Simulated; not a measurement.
# Preparing TiAl2O5 (Cmcm) as a host crystal, part 2 of 3

Aim: the runs on the perfect crystal TiAl2O5 (Cmcm) that a defect calculation needs first.

Plane-wave PAW DFT, LDA; single point of the host's primitive cell on a dense mesh (the session's first sound run).

So far: Set-up; Primitive cell on a dense mesh; Self-consistent run.

### 4. Defect free supercell relaxed from its symmetric sites

This cell, the one that will hold the defects, is built from the relaxed host. Its coarser k-points can move the atoms a little, so it is relaxed from the symmetric sites, as the reference for the test of stability.

This step: plane-wave PAW DFT, LDA; relaxation of the defect-free supercell from its symmetric sites.

File pristine.symmetric/input.yaml:

```yaml
crystal:
  lattice:
    - [7.1478140723, 0.0, 0.0]
    - [0.0, 9.2700145377, 0.0]
    - [0.0, 0.0, 9.5420263533]
  atoms:
    - { symbol: Ti, position: [0.0, 0.6863593523, 0.25] }
    - { symbol: Ti, position: [0.25, 0.1863593523, 0.25] }
    - { symbol: Ti, position: [0.0, 0.3136406477, 0.75] }
    - { symbol: Ti, position: [0.25, 0.8136406477, 0.75] }
    - { symbol: Al, position: [0.0, 0.6404502167, 0.9435507099] }
    - { symbol: Al, position: [0.25, 0.1404502167, 0.9435507099] }
    - { symbol: Al, position: [0.0, 0.3595497833, 0.0564492901] }
    - { symbol: Al, position: [0.25, 0.8595497833, 0.0564492901] }
    - { symbol: Al, position: [0.0, 0.6404502167, 0.5564492901] }
    - { symbol: Al, position: [0.25, 0.1404502167, 0.5564492901] }
    - { symbol: Al, position: [0.0, 0.3595497833, 0.4435507099] }
    - { symbol: Al, position: [0.25, 0.8595497833, 0.4435507099] }
    - { symbol: O, position: [0.0, 0.8126369493, 0.0664479442] }
    - { symbol: O, position: [0.25, 0.3126369493, 0.0664479442] }
    - { symbol: O, position: [0.0, 0.1873630507, 0.9335520558] }
    - { symbol: O, position: [0.25, 0.6873630507, 0.9335520558] }
    - { symbol: O, position: [0.0, 0.1873630507, 0.5664479442] }
    - { symbol: O, position: [0.25, 0.6873630507, 0.5664479442] }
    - { symbol: O, position: [0.0, 0.8126369493, 0.4335520558] }
    - { symbol: O, position: [0.25, 0.3126369493, 0.4335520558] }
    - { symbol: O, position: [0.0, 0.5449791815, 0.1176761701] }
    - { symbol: O, position: [0.25, 0.0449791815, 0.1176761701] }
    - { symbol: O, position: [0.0, 0.4550208185, 0.8823238299] }
    - { symbol: O, position: [0.25, 0.9550208185, 0.8823238299] }
    - { symbol: O, position: [0.0, 0.2657116851, 0.25] }
    - { symbol: O, position: [0.25, 0.7657116851, 0.25] }
    - { symbol: O, position: [0.0, 0.7342883149, 0.75] }
    - { symbol: O, position: [0.25, 0.2342883149, 0.75] }
    - { symbol: O, position: [0.0, 0.5449791815, 0.3823238299] }
    - { symbol: O, position: [0.25, 0.0449791815, 0.3823238299] }
    - { symbol: O, position: [0.0, 0.4550208185, 0.6176761701] }
    - { symbol: O, position: [0.25, 0.9550208185, 0.6176761701] }
    - { symbol: Ti, position: [0.5, 0.6863593523, 0.25] }
    - { symbol: Ti, position: [0.75, 0.1863593523, 0.25] }
    - { symbol: Ti, position: [0.5, 0.3136406477, 0.75] }
    - { symbol: Ti, position: [0.75, 0.8136406477, 0.75] }
    - { symbol: Al, position: [0.5, 0.6404502167, 0.9435507099] }
    - { symbol: Al, position: [0.75, 0.1404502167, 0.9435507099] }
    - { symbol: Al, position: [0.5, 0.3595497833, 0.0564492901] }
    - { symbol: Al, position: [0.75, 0.8595497833, 0.0564492901] }
    - { symbol: Al, position: [0.5, 0.6404502167, 0.5564492901] }
    - { symbol: Al, position: [0.75, 0.1404502167, 0.5564492901] }
    - { symbol: Al, position: [0.5, 0.3595497833, 0.4435507099] }
    - { symbol: Al, position: [0.75, 0.8595497833, 0.4435507099] }
    - { symbol: O, position: [0.5, 0.8126369493, 0.0664479442] }
    - { symbol: O, position: [0.75, 0.3126369493, 0.0664479442] }
    - { symbol: O, position: [0.5, 0.1873630507, 0.9335520558] }
    - { symbol: O, position: [0.75, 0.6873630507, 0.9335520558] }
    - { symbol: O, position: [0.5, 0.1873630507, 0.5664479442] }
    - { symbol: O, position: [0.75, 0.6873630507, 0.5664479442] }
    - { symbol: O, position: [0.5, 0.8126369493, 0.4335520558] }
    - { symbol: O, position: [0.75, 0.3126369493, 0.4335520558] }
    - { symbol: O, position: [0.5, 0.5449791815, 0.1176761701] }
    - { symbol: O, position: [0.75, 0.0449791815, 0.1176761701] }
    - { symbol: O, position: [0.5, 0.4550208185, 0.8823238299] }
    - { symbol: O, position: [0.75, 0.9550208185, 0.8823238299] }
    - { symbol: O, position: [0.5, 0.2657116851, 0.25] }
    - { symbol: O, position: [0.75, 0.7657116851, 0.25] }
    - { symbol: O, position: [0.5, 0.7342883149, 0.75] }
    - { symbol: O, position: [0.75, 0.2342883149, 0.75] }
    - { symbol: O, position: [0.5, 0.5449791815, 0.3823238299] }
    - { symbol: O, position: [0.75, 0.0449791815, 0.3823238299] }
    - { symbol: O, position: [0.5, 0.4550208185, 0.6176761701] }
    - { symbol: O, position: [0.75, 0.9550208185, 0.6176761701] }
basis:
  ecutwfc: 420
  xc_grid: 2
hamiltonian:
  xc: lda
kpoints:
  mp_grid: { grid: [1, 1, 1] }
scf:
  occupations: { method: fermi_dirac, width: 0.01 }
  max_iter: 80
output:
  forces: true
relax:
  f_tol: 0.01
  max_steps: 60
  escape_saddle: false
checkpoint:
  write: "../pristine.symmetric.run"
  compress: false
  write_wavefunctions: false
  write_every: 100000
```

Launch:

```bash
$ dft run input.yaml --threads 4 --pin off --max-ram 7536MiB --backend cpu --events-out ev --progress --plain --runs-dir out
```

Numbers of over 12 decimals in the logs are rounded to 6 here.

The log of the run:

```text
[... repeated set-up lines and file paths are left out, and long positions are rounded to six places ...]
[...]
Crystal: 64 atoms, lattice volume = 632.258 Å³
Basis set: ecut = 420 eV, 12331 PW (Γ), exchange–correlation on 96×128×128 points (8 copies of the dense FFT grid, shifted against one another)
Bands: 256, of which v1, the nominal top of the filled ones, is band 192 counted from 1 (191 counted from 0)
Symmetry: 32 space group operations
[...]
k-points: 1
[...]
SCF iter   1: F=—  HF=-50120.146726 eV  |F-HF|=—  |Δ(HF+E_count)|=         —  Δρ=1.92e-2  dr2=2.16e0  ethr=1.77e-3  ⟨swp⟩=6.0  Hψ=1075  notcnv=0  defer=7
[...]
SCF iter   7: F=-50119.635031 eV  HF=-50119.635032 eV  |F-HF|=6.82e-7  |Δ(HF+E_count)|=   1.83e-6  Δρ=1.66e-5  dr2=2.18e-6  ethr=6.51e-10  ⟨swp⟩=2.0  Hψ=891  notcnv=0
SCF 1 converged in 7 iterations: F = -50119.635031 eV  dr2 = 2.18e-6
[...]
relax step   1: F+E_penalty+E_count = -50119.63503087 eV  Δ(F+E_penalty+E_count) = +0.000e0 eV  max|allowed force component| = 3.486e-1 eV/Å  Δτ_max = 0.0000 Å  (7 SCF iters, dr2 threshold 2.50e-6 eV, accepted)
[... the SCF cycles and remarks between the steps are left out from here to the last step ...]
relax step   2: F+E_penalty+E_count = -50119.66894618 eV  Δ(F+E_penalty+E_count) = -3.392e-2 eV  max|allowed force component| = 2.005e-1 eV/Å  Δτ_max = 0.0131 Å  (5 SCF iters, dr2 threshold 7.59e-6 eV, accepted)
relax step   3: F+E_penalty+E_count = -50119.69359876 eV  Δ(F+E_penalty+E_count) = -2.465e-2 eV  max|allowed force component| = 7.065e-2 eV/Å  Δτ_max = 0.0200 Å  (7 SCF iters, dr2 threshold 2.51e-6 eV, accepted)
relax step   4: F+E_penalty+E_count = -50119.66816371 eV  Δ(F+E_penalty+E_count) = +2.544e-2 eV  max|allowed force component| = 1.791e-1 eV/Å  Δτ_max = 0.0190 Å  (7 SCF iters, dr2 threshold 6.20e-7 eV, rejected (line search))
relax step   5: F+E_penalty+E_count = -50119.69852552 eV  Δ(F+E_penalty+E_count) = -4.927e-3 eV  max|allowed force component| = 4.061e-2 eV/Å  Δτ_max = 0.0082 Å  (7 SCF iters, accepted)
relax step   6: F+E_penalty+E_count = -50119.69926660 eV  Δ(F+E_penalty+E_count) = -7.411e-4 eV  max|allowed force component| = 1.260e-2 eV/Å  Δτ_max = 0.0014 Å  (6 SCF iters, dr2 threshold 2.05e-7 eV, accepted)
SCF iter   1: F=—  HF=-50119.698428 eV  |F-HF|=—  |Δ(HF+E_count)|=         —  Δρ=1.26e-4  dr2=8.83e-5  ethr=3.44e-7  ⟨swp⟩=3.0  Hψ=471  notcnv=0  defer=58
[...]
SCF iter   5: F=-50119.699280 eV  HF=-50119.699280 eV  |F-HF|=3.71e-8  |Δ(HF+E_count)|=   7.52e-8  Δρ=3.50e-6  dr2=6.92e-8  ethr=2.60e-11  ⟨swp⟩=4.0  Hψ=764  notcnv=0
SCF 7 converged in 5 iterations: F = -50119.699280 eV  dr2 = 6.92e-8
relax step   7: F+E_penalty+E_count = -50119.69928023 eV  Δ(F+E_penalty+E_count) = -1.363e-5 eV  max|allowed force component| = 5.786e-3 eV/Å  Δτ_max = 0.0009 Å  (5 SCF iters, accepted)
SCF converged after 5 iterations
Free energy (F): -50119.699280 eV
[...]
Internal energy: -50119.699280 eV  (E = F + TS)
E sigma→0 (E₀):  -50119.699280 eV
Fermi energy:    8.464313 eV
[...]
--- Forces (eV/Å), atoms counted from 1 ---
  atom   1  Ti     0.00000000    -0.00578599     0.00000000
  atom   2  Ti     0.00000000    -0.00578599     0.00000000
  atom   3  Ti     0.00000000     0.00578599     0.00000000
  atom   4  Ti     0.00000000     0.00578599     0.00000000
  atom   5  Al     0.00000000    -0.00238610     0.00154293
  atom   6  Al     0.00000000    -0.00238610     0.00154293
  atom   7  Al    -0.00000000     0.00238610    -0.00154293
  atom   8  Al    -0.00000000     0.00238610    -0.00154293
  atom   9  Al    -0.00000000    -0.00238610    -0.00154293
  atom  10  Al    -0.00000000    -0.00238610    -0.00154293
  atom  11  Al    -0.00000000     0.00238610     0.00154293
  atom  12  Al     0.00000000     0.00238610     0.00154293
  atom  13  O      0.00000000     0.00128248    -0.00404764
  atom  14  O      0.00000000     0.00128248    -0.00404764
  atom  15  O      0.00000000    -0.00128248     0.00404764
  atom  16  O      0.00000000    -0.00128248     0.00404764
  atom  17  O     -0.00000000    -0.00128248    -0.00404764
  atom  18  O     -0.00000000    -0.00128248    -0.00404764
  atom  19  O     -0.00000000     0.00128248     0.00404764
  atom  20  O      0.00000000     0.00128248     0.00404764
  atom  21  O     -0.00000000     0.00320153     0.00415534
  atom  22  O     -0.00000000     0.00320153     0.00415534
  atom  23  O      0.00000000    -0.00320153    -0.00415534
  atom  24  O      0.00000000    -0.00320153    -0.00415534
  atom  25  O     -0.00000000    -0.00099550     0.00000000
  atom  26  O     -0.00000000    -0.00099550     0.00000000
  atom  27  O      0.00000000     0.00099550     0.00000000
  atom  28  O      0.00000000     0.00099550     0.00000000
  atom  29  O      0.00000000     0.00320153    -0.00415534
  atom  30  O      0.00000000     0.00320153    -0.00415534
  atom  31  O     -0.00000000    -0.00320153     0.00415534
  atom  32  O      0.00000000    -0.00320153     0.00415534
  atom  33  Ti     0.00000000    -0.00578599     0.00000000
  atom  34  Ti    -0.00000000    -0.00578599     0.00000000
  atom  35  Ti     0.00000000     0.00578599     0.00000000
  atom  36  Ti     0.00000000     0.00578599     0.00000000
  atom  37  Al     0.00000000    -0.00238610     0.00154293
  atom  38  Al    -0.00000000    -0.00238610     0.00154293
  atom  39  Al     0.00000000     0.00238610    -0.00154293
  atom  40  Al     0.00000000     0.00238610    -0.00154293
[...]
atom  53  O      0.00000000     0.00320153     0.00415534
  atom  54  O      0.00000000     0.00320153     0.00415534
  atom  55  O     -0.00000000    -0.00320153    -0.00415534
  atom  56  O      0.00000000    -0.00320153    -0.00415534
  atom  57  O     -0.00000000    -0.00099550    -0.00000000
  atom  58  O      0.00000000    -0.00099550    -0.00000000
  atom  59  O      0.00000000     0.00099550    -0.00000000
  atom  60  O      0.00000000     0.00099550    -0.00000000
  atom  61  O     -0.00000000     0.00320153    -0.00415534
  atom  62  O      0.00000000     0.00320153    -0.00415534
  atom  63  O     -0.00000000    -0.00320153     0.00415534
  atom  64  O     -0.00000000    -0.00320153     0.00415534
  max |Σ_I F_I| component: 6.94e-18 eV/Å
--- Relaxed structure (7 steps of the walk, 6 accepted, 0 SCFs on fresh bases) ---
  F+E_penalty+E_count = -50119.69928023 eV   max|allowed force component| = 5.786e-3 eV/Å
  atoms:
    - { symbol: Ti, position: [0, 0.687448, 0.250000] }
    - { symbol: Ti, position: [0.250000, 0.187448, 0.250000] }
    - { symbol: Ti, position: [0, 0.312552, 0.750000] }
    - { symbol: Ti, position: [0.250000, 0.812552, 0.750000] }
    - { symbol: Al, position: [0, 0.639916, 0.944277] }
    - { symbol: Al, position: [0.250000, 0.139916, 0.944277] }
    - { symbol: Al, position: [0, 0.360084, 0.055723] }
    - { symbol: Al, position: [0.250000, 0.860084, 0.055723] }
    - { symbol: Al, position: [0, 0.639916, 0.555723] }
    - { symbol: Al, position: [0.250000, 0.139916, 0.555723] }
    - { symbol: Al, position: [0, 0.360084, 0.444277] }
    - { symbol: Al, position: [0.250000, 0.860084, 0.444277] }
    - { symbol: O, position: [0, 0.812689, 0.066960] }
    - { symbol: O, position: [0.250000, 0.312689, 0.066960] }
    - { symbol: O, position: [0, 0.187311, 0.933040] }
    - { symbol: O, position: [0.250000, 0.687311, 0.933040] }
    - { symbol: O, position: [0, 0.187311, 0.566960] }
    - { symbol: O, position: [0.250000, 0.687311, 0.566960] }
    - { symbol: O, position: [0, 0.812689, 0.433040] }
    - { symbol: O, position: [0.250000, 0.312689, 0.433040] }
    - { symbol: O, position: [0, 0.544921, 0.117748] }
    - { symbol: O, position: [0.250000, 0.044921, 0.117748] }
    - { symbol: O, position: [0, 0.455079, 0.882252] }
    - { symbol: O, position: [0.250000, 0.955079, 0.882252] }
    - { symbol: O, position: [0, 0.262010, 0.250000] }
    - { symbol: O, position: [0.250000, 0.762010, 0.250000] }
    - { symbol: O, position: [0, 0.737990, 0.750000] }
    - { symbol: O, position: [0.250000, 0.237990, 0.750000] }
    - { symbol: O, position: [0, 0.544921, 0.382252] }
    - { symbol: O, position: [0.250000, 0.044921, 0.382252] }
    - { symbol: O, position: [0, 0.455079, 0.617748] }
    - { symbol: O, position: [0.250000, 0.955079, 0.617748] }
    - { symbol: Ti, position: [0.500000, 0.687448, 0.250000] }
    - { symbol: Ti, position: [0.750000, 0.187448, 0.250000] }
    - { symbol: Ti, position: [0.500000, 0.312552, 0.750000] }
    - { symbol: Ti, position: [0.750000, 0.812552, 0.750000] }
    - { symbol: Al, position: [0.500000, 0.639916, 0.944277] }
    - { symbol: Al, position: [0.750000, 0.139916, 0.944277] }
    - { symbol: Al, position: [0.500000, 0.360084, 0.055723] }
    - { symbol: Al, position: [0.750000, 0.860084, 0.055723] }
    - { symbol: Al, position: [0.500000, 0.639916, 0.555723] }
    - { symbol: Al, position: [0.750000, 0.139916, 0.555723] }
    - { symbol: Al, position: [0.500000, 0.360084, 0.444277] }
    - { symbol: Al, position: [0.750000, 0.860084, 0.444277] }
    - { symbol: O, position: [0.500000, 0.812689, 0.066960] }
    - { symbol: O, position: [0.750000, 0.312689, 0.066960] }
    - { symbol: O, position: [0.500000, 0.187311, 0.933040] }
    - { symbol: O, position: [0.750000, 0.687311, 0.933040] }
    - { symbol: O, position: [0.500000, 0.187311, 0.566960] }
    - { symbol: O, position: [0.750000, 0.687311, 0.566960] }
    - { symbol: O, position: [0.500000, 0.812689, 0.433040] }
    - { symbol: O, position: [0.750000, 0.312689, 0.433040] }
    - { symbol: O, position: [0.500000, 0.544921, 0.117748] }
    - { symbol: O, position: [0.750000, 0.044921, 0.117748] }
    - { symbol: O, position: [0.500000, 0.455079, 0.882252] }
    - { symbol: O, position: [0.750000, 0.955079, 0.882252] }
    - { symbol: O, position: [0.500000, 0.262010, 0.250000] }
    - { symbol: O, position: [0.750000, 0.762010, 0.250000] }
    - { symbol: O, position: [0.500000, 0.737990, 0.750000] }
    - { symbol: O, position: [0.750000, 0.237990, 0.750000] }
    - { symbol: O, position: [0.500000, 0.544921, 0.382252] }
    - { symbol: O, position: [0.750000, 0.044921, 0.382252] }
    - { symbol: O, position: [0.500000, 0.455079, 0.617748] }
    - { symbol: O, position: [0.750000, 0.955079, 0.617748] }
```

Wall time 13 s (4 threads of Intel Xeon Platinum 8488C (Sapphire Rapids), shared host); peak memory 0.82 GiB.

The steps of the relaxation:

| step | energy less that of the first step (eV) | largest force component (eV/Å) |
| --- | --- | --- |
| 1 | 0.0000 | 0.3486 |
| 2 | -0.0339 | 0.2005 |
| 3 | -0.0586 | 0.0707 |
| 4 | -0.0331 | 0.1791 |
| 5 | -0.0635 | 0.0406 |
| 6 | -0.0642 | 0.0126 |
| 7 | -0.0642 | 0.0058 |

Relaxation step 4 was tried and not accepted.

The run keeps the 32 symmetry operations that it works with, so distortions that break them were not tested.

The atoms that moved most (Å):

| atom | dx | dy | dz | length |
| --- | --- | --- | --- | --- |
| O27 | 0.000 | 0.034 | 0.000 | 0.034 |
| O59 | 0.000 | 0.034 | 0.000 | 0.034 |
| O58 | 0.000 | -0.034 | 0.000 | 0.034 |
| O26 | 0.000 | -0.034 | 0.000 | 0.034 |
| O25 | 0.000 | -0.034 | 0.000 | 0.034 |
| O57 | 0.000 | -0.034 | 0.000 | 0.034 |
| O60 | 0.000 | 0.034 | 0.000 | 0.034 |
| O28 | 0.000 | 0.034 | 0.000 | 0.034 |

The relaxation ends 1.0 meV an atom lower, with a largest force component of 0.0058 eV/Å.

(Continued in part 3 of 3.)

[Logs are printed without paths, hosts, clocks, repeated set-up lines and the standing remarks that a program may print on its own settings, such as how far it seeks lower states.]

[Hosts, paths, dates, database ids (printed as entryN), source tags and the programs' standing remarks are cut or masked in the printed files.]

[Runs of the host that timed out are not shown.]

[For some hosts the program warned that the k-mesh of the response run may be too coarse for force constants and the static dielectric constant; such warnings are not always shown.]
